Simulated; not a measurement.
**ZnSe (Stilleite): band gap by G0W0 on HSE06**

Wanted: the fundamental gap of ZnSe (Stilleite) with a many-body correction, and what it costs.

Calculated with the unnamed code; HSE06, then G0W0 on it, plane waves, PAW.

**Experimental background.**

- Gap 2.695 ± 0.003 eV: excitonic gap from free-exciton PL, not corrected for exciton binding; photoluminescence; 300 K; bulk crystal (Bridgman-grown crystal, polished and etched) (“Alloy Disordering Effects on the Thermal Conductivity and Energy Gap Temperature Dependence of Cd1−xZnxSe Ternary Crystals Grown by the Bridgman Method”, 2023, pmc:10253836).

### 1. The starting structure

It takes space group F-43m (No. 216, cubic). The conventional cell has a = 5.668 Å, b = 5.668 Å, c = 5.668 Å, α = 90.00°, β = 90.00°, γ = 90.00°. Nearest to Zn lie 4 Se at 2.45 Å. Nearest to Se lie 4 Zn at 2.45 Å. Farther neighbours and most contacts between anions are not listed.

Coordinates:

```cif
data_structure
_symmetry_space_group_name_H-M 'P 1'
_symmetry_Int_Tables_number 1
_cell_length_a 4.0076
_cell_length_b 4.0076
_cell_length_c 4.0076
_cell_angle_alpha 60.000
_cell_angle_beta 60.000
_cell_angle_gamma 60.000
_cell_volume 45.51
loop_
_atom_site_label
_atom_site_type_symbol
_atom_site_fract_x
_atom_site_fract_y
_atom_site_fract_z
_atom_site_occupancy
Zn1 Zn 0.00000 0.00000 0.00000 1
Se2 Se 0.25000 0.25000 0.25000 1
```

The cell and positions come from the Crystallography Open Database and are kept as given unless a step says otherwise. The default PAW set here is soft_1. Its files were made with PBE.

### 2. HSE06 levels on the mesh and at the corners of the zone

The screened hybrid is the usual rung above semilocal functionals: a quarter of exact exchange, cut off beyond a few ångström.

This step: DFT, HSE06, plane waves, PAW.

Input file input.yaml:

```yaml
crystal:
  lattice:
    - [0.0, 2.8338, 2.8338]
    - [2.8338, 0.0, 2.8338]
    - [2.8338, 2.8338, 0.0]
  atoms:
    - { symbol: Zn, position: [0.0, 0.0, 0.0] }
    - { symbol: Se, position: [0.25, 0.25, 0.25] }
kpoints:
  mp_grid: { grid: [4, 4, 4] }
  band_path:
    path:
      - [0.0, 0.0, 0.0]
      - [-0.5, -0.5, 0.0]
      - [-0.375, -0.375, 0.25]
      - [-0.375, 0.0, 0.375]
      - [0.0, 0.0, 0.5]
      - [-0.5, -0.25, 0.25]
    npoints: 1
hamiltonian:
  xc: hse06
  pseudopotentials: { kind: paw, paw: { folder: "./paw" } }
scf:
  occupations: { method: fixed }
  n_extra_bands: 4
output:
  eigenvalues: true
```

Command:

```
$ dft run input.yaml --threads 3 --pin off --max-ram 92160MiB --backend cuda --events-out ev --progress --plain --runs-dir out --devices 1 --max-vram 13GiB
```

Numbers of over 12 decimals in the logs are rounded to 6 here.

Output:

```text
scf.n_extra_bands = 4 over 14 filled bands (N_el = 28.0): the run solves 18 bands
GPUs: using 1 of 1 available (devices: 1).
Engine: dft, x86_64-unknown-linux-gnu
Pseudopotentials: kind: paw
Pseudopotential: Zn, paw, valence charge 12, recommended cutoff 420 eV (normal), <dir>
Pseudopotential: Se, paw, valence charge 16, recommended cutoff 420 eV (normal), <dir>
Functional definition: HSE06
  parameter a = 0.25
  parameter omega = 0.11/bohr
  exchange = pbe_x - a*pbe_x_sr(omega) + a*exact_x_sr(omega)
  correlation = pbe_c
davidson cushion auto → on  (no smearing: the cushion is to keep the highest requested band from converging to the state above it; pin scf.eigensolver.cushion to override)
device memory: the entry about to start is reckoned to put 0.8 GiB on a device that reports 70.2 GiB free (of which the cap on the GPU budget leaves the run 13.0 GiB)
GPU FFT provider: cuFFT
GPU libraries: cuBLAS 13.8.2, cuFFT 12.4.0, cuSOLVER 12.3.4
Crystal: 2 atoms, lattice volume = 45.513 Å³
Basis set: ecut = 420 eV, 893 PW (Γ)
Bands: 18, of which v1, the nominal top of the filled ones, is band 14 counted from 1 (13 counted from 0)
Symmetry: 24 space group operations
Space group: F-43m (ITA 216), of the structure as read, at distance tolerance 3.6e-5 Å
k-points: 8 of 64 (time reversal used)
Non-local potential: Zn, projectors of the file, l = 0: 2, l = 1: 2, l = 2: 3, l = 3: 1
Non-local potential: Se, projectors of the file, l = 0: 2, l = 1: 2, l = 2: 3, l = 3: 1
PAW form: soft (Blöchl's): semilocal exchange-correlation on the pseudo side does not see the compensation charge
PAW frozen core: Zn, regenerated for the run's functional, and the local potential with it (the file was generated under x = pbe(κ = 0.804, μ = 0.219515), c = pbe(β = 0.066725))
PAW frozen core: Se, regenerated for the run's functional, and the local potential with it (the file was generated under x = pbe(κ = 0.804, μ = 0.219515), c = pbe(β = 0.066725))
PAW one-centre angular grid: Zn, 590 points (default); XC on 64 Gauss nodes
PAW one-centre angular grid: Se, 590 points (default); XC on 64 Gauss nodes
Initial density: superposition of atomic densities (chi_scale 0.1, normalization cell, long waves kept (reshape's long-wave potential 0.00 eV rms))
Initial wavefunctions: pseudopotential atomic-orbital guess
GPU buffer pool allocated for 19683 grid points (all kernels)
GPU transforms: local potential and band sums: pruned to the plane-wave sphere, on 25×27×27
Functional: x = pbe(κ = 0.804, μ = 0.219515), c = pbe(β = 0.066725), warm-up for x = pbe(κ = 0.804, μ = 0.219515) + 0.25 (exact − pbe) at short range (hse, ω = 0.207870 Å⁻¹), c = pbe(β = 0.066725); HSE06 as pw.x's `hse` composes it (authors' and Libxc's form: `xc: wpbeh`)
SCF iter   1: F=—  HF=-8789.788455 eV  |F-HF|=—  |Δ(HF+E_count)|=         —  Δρ=6.54e-2  dr2=1.15e0  ethr=1.00e-1  ⟨swp⟩=6.8  Hψ=495  notcnv=0
preconditioner: auto → none  [insulator: Δε(μ)=1.157 eV  Ē_g=12.774 eV  n_scr=14 (ndim 8)  ℏωp=23.4 eV  f_vac=0.060]
SCF iter   2: F=—  HF=-8789.584716 eV  |F-HF|=—  |Δ(HF+E_count)|=   2.04e-1  Δρ=2.92e-2  dr2=2.49e-1  ethr=4.10e-3  ⟨swp⟩=4.0  Hψ=434  notcnv=0
SCF iter   3: F=—  HF=-8789.477537 eV  |F-HF|=—  |Δ(HF+E_count)|=   1.07e-1  Δρ=1.23e-2  dr2=3.75e-2  ethr=8.91e-4  ⟨swp⟩=3.1  Hψ=394  notcnv=0
iter 4 solved again at ethr=5.26e-6 eV; its pass at ethr=1.34e-4 eV (dr2=1.47e-3 eV) is discarded
SCF iter   4: F=—  HF=-8789.472893 eV  |F-HF|=—  |Δ(HF+E_count)|=   4.64e-3  Δρ=2.31e-3  dr2=1.42e-3  ethr=5.26e-6  ⟨swp⟩=4.0  Hψ=792  notcnv=0
SCF iter   5: F=—  HF=-8789.473366 eV  |F-HF|=—  |Δ(HF+E_count)|=   4.73e-4  Δρ=9.77e-4  dr2=2.70e-4  ethr=5.09e-6  ⟨swp⟩=3.6  Hψ=406  notcnv=0
SCF iter   6: F=-8789.473453 eV  HF=-8789.473460 eV  |F-HF|=7.08e-6  |Δ(HF+E_count)|=   9.41e-5  Δρ=8.28e-5  dr2=1.86e-6  ethr=9.64e-7  ⟨swp⟩=3.1  Hψ=401  notcnv=0
SCF 1 stopped early in 6 iterations: F = -8789.473453 eV  dr2 = 1.86e-6
  greatest PAW one-centre occupation: 1.000 electrons in one spin orbital (limit 2), on the Se atom at site 1 (counted from 0), in its partial waves of l = 2
device memory: the entry about to start is reckoned to put 1.5 GiB on a device that reports 70.0 GiB free (of which the cap on the GPU budget leaves the run 13.0 GiB)
GPU FFT provider: cuFFT
GPU libraries: cuBLAS 13.8.2, cuFFT 12.4.0, cuSOLVER 12.3.4
Initial density: handed on by an earlier stage of this run
Initial wavefunctions: those handed on with the density
GPU buffer pool allocated for 19683 grid points (all kernels)
GPU transforms: local potential and band sums: pruned to the plane-wave sphere, on 25×27×27
Functional: x = pbe(κ = 0.804, μ = 0.219515) + 0.25 (exact − pbe) at short range (hse, ω = 0.207870 Å⁻¹), c = pbe(β = 0.066725); HSE06 as pw.x's `hse` composes it (authors' and Libxc's form: `xc: wpbeh`)
Exchange kernel: α = 0.2500, screened, ω = 0.2079 Å⁻¹, Wigner–Seitz truncation, v(0) = 1027.1598 eV·Å³, q-mesh 4×4×4, nearest image of the exchange supercell L = 16.03 Å, pair-density grid 15×15×15, without the augmentation charges, whose exchange is taken in its separable form by FFT convolution over the k-point mesh (sized by the pseudopotential files, 24×24×24 at the most), smooth part of the exact exchange by density-matrix convolution in up to 1.35 GiB of GPU memory as planned if the GPU has room (build and FFT work areas not counted)
Frozen-core exchange: fock
SCF iter   1: F=—  HF=-8791.164621 eV  |F-HF|=—  |Δ(HF+E_count)|=         —  Δρ=2.12e-2  dr2=1.02e-1  ethr=6.66e-8  ⟨swp⟩=8.6  Hψ=970  notcnv=0
preconditioner: auto → none  [insulator: Δε(μ)=2.386 eV  Ē_g=14.419 eV  n_scr=14 (ndim 8)  ℏωp=23.4 eV  f_vac=0.122]
SCF iter   2: F=—  HF=-8791.129337 eV  |F-HF|=—  |Δ(HF+E_count)|=   3.53e-2  Δρ=4.68e-3  dr2=5.88e-3  ethr=6.66e-8  ⟨swp⟩=6.0  Hψ=736  notcnv=0
SCF iter   3: F=—  HF=-8791.140716 eV  |F-HF|=—  |Δ(HF+E_count)|=   1.14e-2  Δρ=3.92e-3  dr2=3.14e-3  ethr=6.66e-8  ⟨swp⟩=5.9  Hψ=699  notcnv=0
SCF iter   4: F=—  HF=-8791.140168 eV  |F-HF|=—  |Δ(HF+E_count)|=   5.48e-4  Δρ=8.53e-4  dr2=1.79e-4  ethr=6.66e-8  ⟨swp⟩=4.4  Hψ=598  notcnv=0
SCF iter   5: F=—  HF=-8791.140422 eV  |F-HF|=—  |Δ(HF+E_count)|=   2.54e-4  Δρ=1.79e-4  dr2=3.45e-5  ethr=6.66e-8  ⟨swp⟩=4.0  Hψ=519  notcnv=0
SCF iter   6: F=-8791.140414 eV  HF=-8791.140415 eV  |F-HF|=1.15e-6  |Δ(HF+E_count)|=   7.33e-6  Δρ=6.37e-5  dr2=1.54e-6  ethr=6.66e-8  ⟨swp⟩=3.2  Hψ=377  notcnv=0
SCF 2 stopped early in 6 iterations: F = -8791.140414 eV  dr2 = 1.54e-6
hybrid outer 1: dexx = +1.209e-2 eV, tail = 7.50e-5 eV
GPU FFT provider: cuFFT
GPU libraries: cuBLAS 13.8.2, cuFFT 12.4.0, cuSOLVER 12.3.4
GPU buffer pool allocated for 19683 grid points (all kernels)
GPU transforms: local potential and band sums: pruned to the plane-wave sphere, on 25×27×27
Exchange kernel: α = 0.2500, screened, ω = 0.2079 Å⁻¹, Wigner–Seitz truncation, v(0) = 1027.1598 eV·Å³, q-mesh 4×4×4, nearest image of the exchange supercell L = 16.03 Å, pair-density grid 15×15×15, without the augmentation charges, whose exchange is taken in its separable form by FFT convolution over the k-point mesh (sized by the pseudopotential files, 24×24×24 at the most), smooth part of the exact exchange by density-matrix convolution in up to 1.35 GiB of GPU memory as planned if the GPU has room (build and FFT work areas not counted)
Frozen-core exchange: fock
SCF iter   1: F=—  HF=-8791.140041 eV  |F-HF|=—  |Δ(HF+E_count)|=         —  Δρ=1.38e-4  dr2=5.10e-6  ethr=1.34e-6  ⟨swp⟩=3.0  Hψ=336  notcnv=0
preconditioner: auto → none  [insulator: Δε(μ)=2.434 eV  Ē_g=14.147 eV  n_scr=14 (ndim 8)  ℏωp=23.4 eV  f_vac=0.124]
iter 2 solved again at ethr=8.84e-10 eV; its pass at ethr=1.53e-8 eV (dr2=2.47e-7 eV) is discarded
SCF iter   2: F=—  HF=-8791.140041 eV  |F-HF|=—  |Δ(HF+E_count)|=   1.01e-7  Δρ=3.10e-5  dr2=3.71e-7  ethr=8.84e-10  ⟨swp⟩=2.0  Hψ=851  notcnv=0
SCF iter   3: F=—  HF=-8791.140042 eV  |F-HF|=—  |Δ(HF+E_count)|=   8.13e-7  Δρ=1.70e-5  dr2=1.70e-7  ethr=8.84e-10  ⟨swp⟩=4.0  Hψ=509  notcnv=0
SCF iter   4: F=-8791.140042 eV  HF=-8791.140042 eV  |F-HF|=1.40e-8  |Δ(HF+E_count)|=   5.83e-8  Δρ=7.78e-6  dr2=1.94e-8  ethr=5.70e-10  ⟨swp⟩=3.1  Hψ=351  notcnv=0
SCF 3 converged in 4 iterations: F = -8791.140042 eV  dr2 = 1.94e-8
hybrid outer 2: dexx = +9.249e-7 eV, tail = 8.64e-8 eV, Δε = 7.05e-3 eV (about 3.59e-4 eV left of the loop's levels)
device memory: the entry about to start is reckoned to put 0.3 GiB on a device that reports 74.4 GiB free (of which the cap on the GPU budget leaves the run 13.0 GiB)
NSCF: frozen V_eff on 6 k-points
hybrid SCF converged: 2 outer / 10 inner (+6 warm-up), last move |dexx| = 9.25e-7 eV, tail = 8.64e-8 eV
Stability not checked: this state was not tested for a lower state beside it, because the functional holds exact exchange (a hybrid, or Hartree-Fock), whose exchange loop this test does not read (fock_operator; see scf.lower_state_search)
Free energy (F): -8791.140042 eV
Frozen-core exchange: fock
Harris-Foulkes:  -8791.140042 eV  (|F-HF|=1.40e-8)
Internal energy: -8791.140042 eV  (E = F + TS)
E sigma→0 (E₀):  -8791.140042 eV
Fermi energy:    5.908644 eV
--- Per-component energies (eV) ---
  E_band       = -461.154737
  E_kinetic    = 256.973376
  E_local      = -4852.076280  (includes V_loc(G=0)·N_el)
  E_nonlocal   = 471.386865
  E_hartree    = 2248.925745
  E_xc         = -131.607568
  E_vxc        = -113.477239  (∫ρ·V_xc dr)
  E_exx        = -110.198543  (= α·E_x^exact, valence–valence)
  E_paw        = -3953.169828  (= ΣΔE_a)
  E_vpaw       = -501.410101  (= ΣTr[D̂ρ^β])
  E_aug_tail   = -0.000662  (compensation charges beyond the density's cutoff)
  E_ewald      = -2720.942845
  E_core_change = -0.430302  (= ΣΔE_core)
  E_smearing   = -0.000000  (= −TS)
  E_closure    = -0.000000  (closes the sum)
  Σ components = -8791.140042   (vs F -8791.140042, Δ=-1.82e-12)
--- Band table (eV; the first three rows and the last of 8) ---
  k-point 0: bands = [... 10 lower, -2.0298, 5.9086, 5.9086, 5.9086, 8.3428, 12.8552, 12.8552, 12.8552]
  k-point 1: bands = [... 10 lower, -2.0304, 2.6852, 5.4102, 5.4102, 9.7969, 13.5140, 13.5140, 13.6460]
  k-point 2: bands = [... 10 lower, -1.8434, 0.3777, 4.9960, 4.9960, 9.5675, 13.4031, 13.4031, 15.6361]
  k-point 7: bands = [... 10 lower, -1.6870, 0.9909, 2.9150, 3.1360, 12.3381, 12.7950, 14.1113, 14.6748]
```

Wall time 25 s (1 × NVIDIA H100 80GB HBM3 (shared by 6 runs) with 3 threads of AMD EPYC 7R13 (Zen 3), shared host); peak memory 1 GiB.

Reading the cycles: dr2 is the Hartree energy of the density residual (eV), the measure of convergence; HF is the Harris–Foulkes estimate of the energy, which meets the free energy F at convergence.

Numbers from this step:

| Quantity | Value |
| --- | --- |
| gap | 2.434 eV |
| valence top at | Γ |
| conduction bottom at | Γ |
| least direct gap | 2.434 eV |
| exact-exchange fraction | 0.25 |

The gap is direct, at Γ.

(Part 1 of 2 ends here.)

[Paths, hosts, dates, memory and timing lines, banners, echoed tables and standing remarks are left out of the program output.]

[Logs are printed without paths, hosts, clocks, repeated set-up lines and the standing remarks that a program may print on its own settings, such as how far it seeks lower states.]

[Runs of the session that timed out or met a known fault of the program may be left out.]

[Cells called generated may have been cut or substituted from an entry of the Crystallography Open Database or the Materials Project.]

[Hosts, paths, dates, database ids (printed as entryN), source tags and the programs' standing remarks are cut or masked in the printed files.]
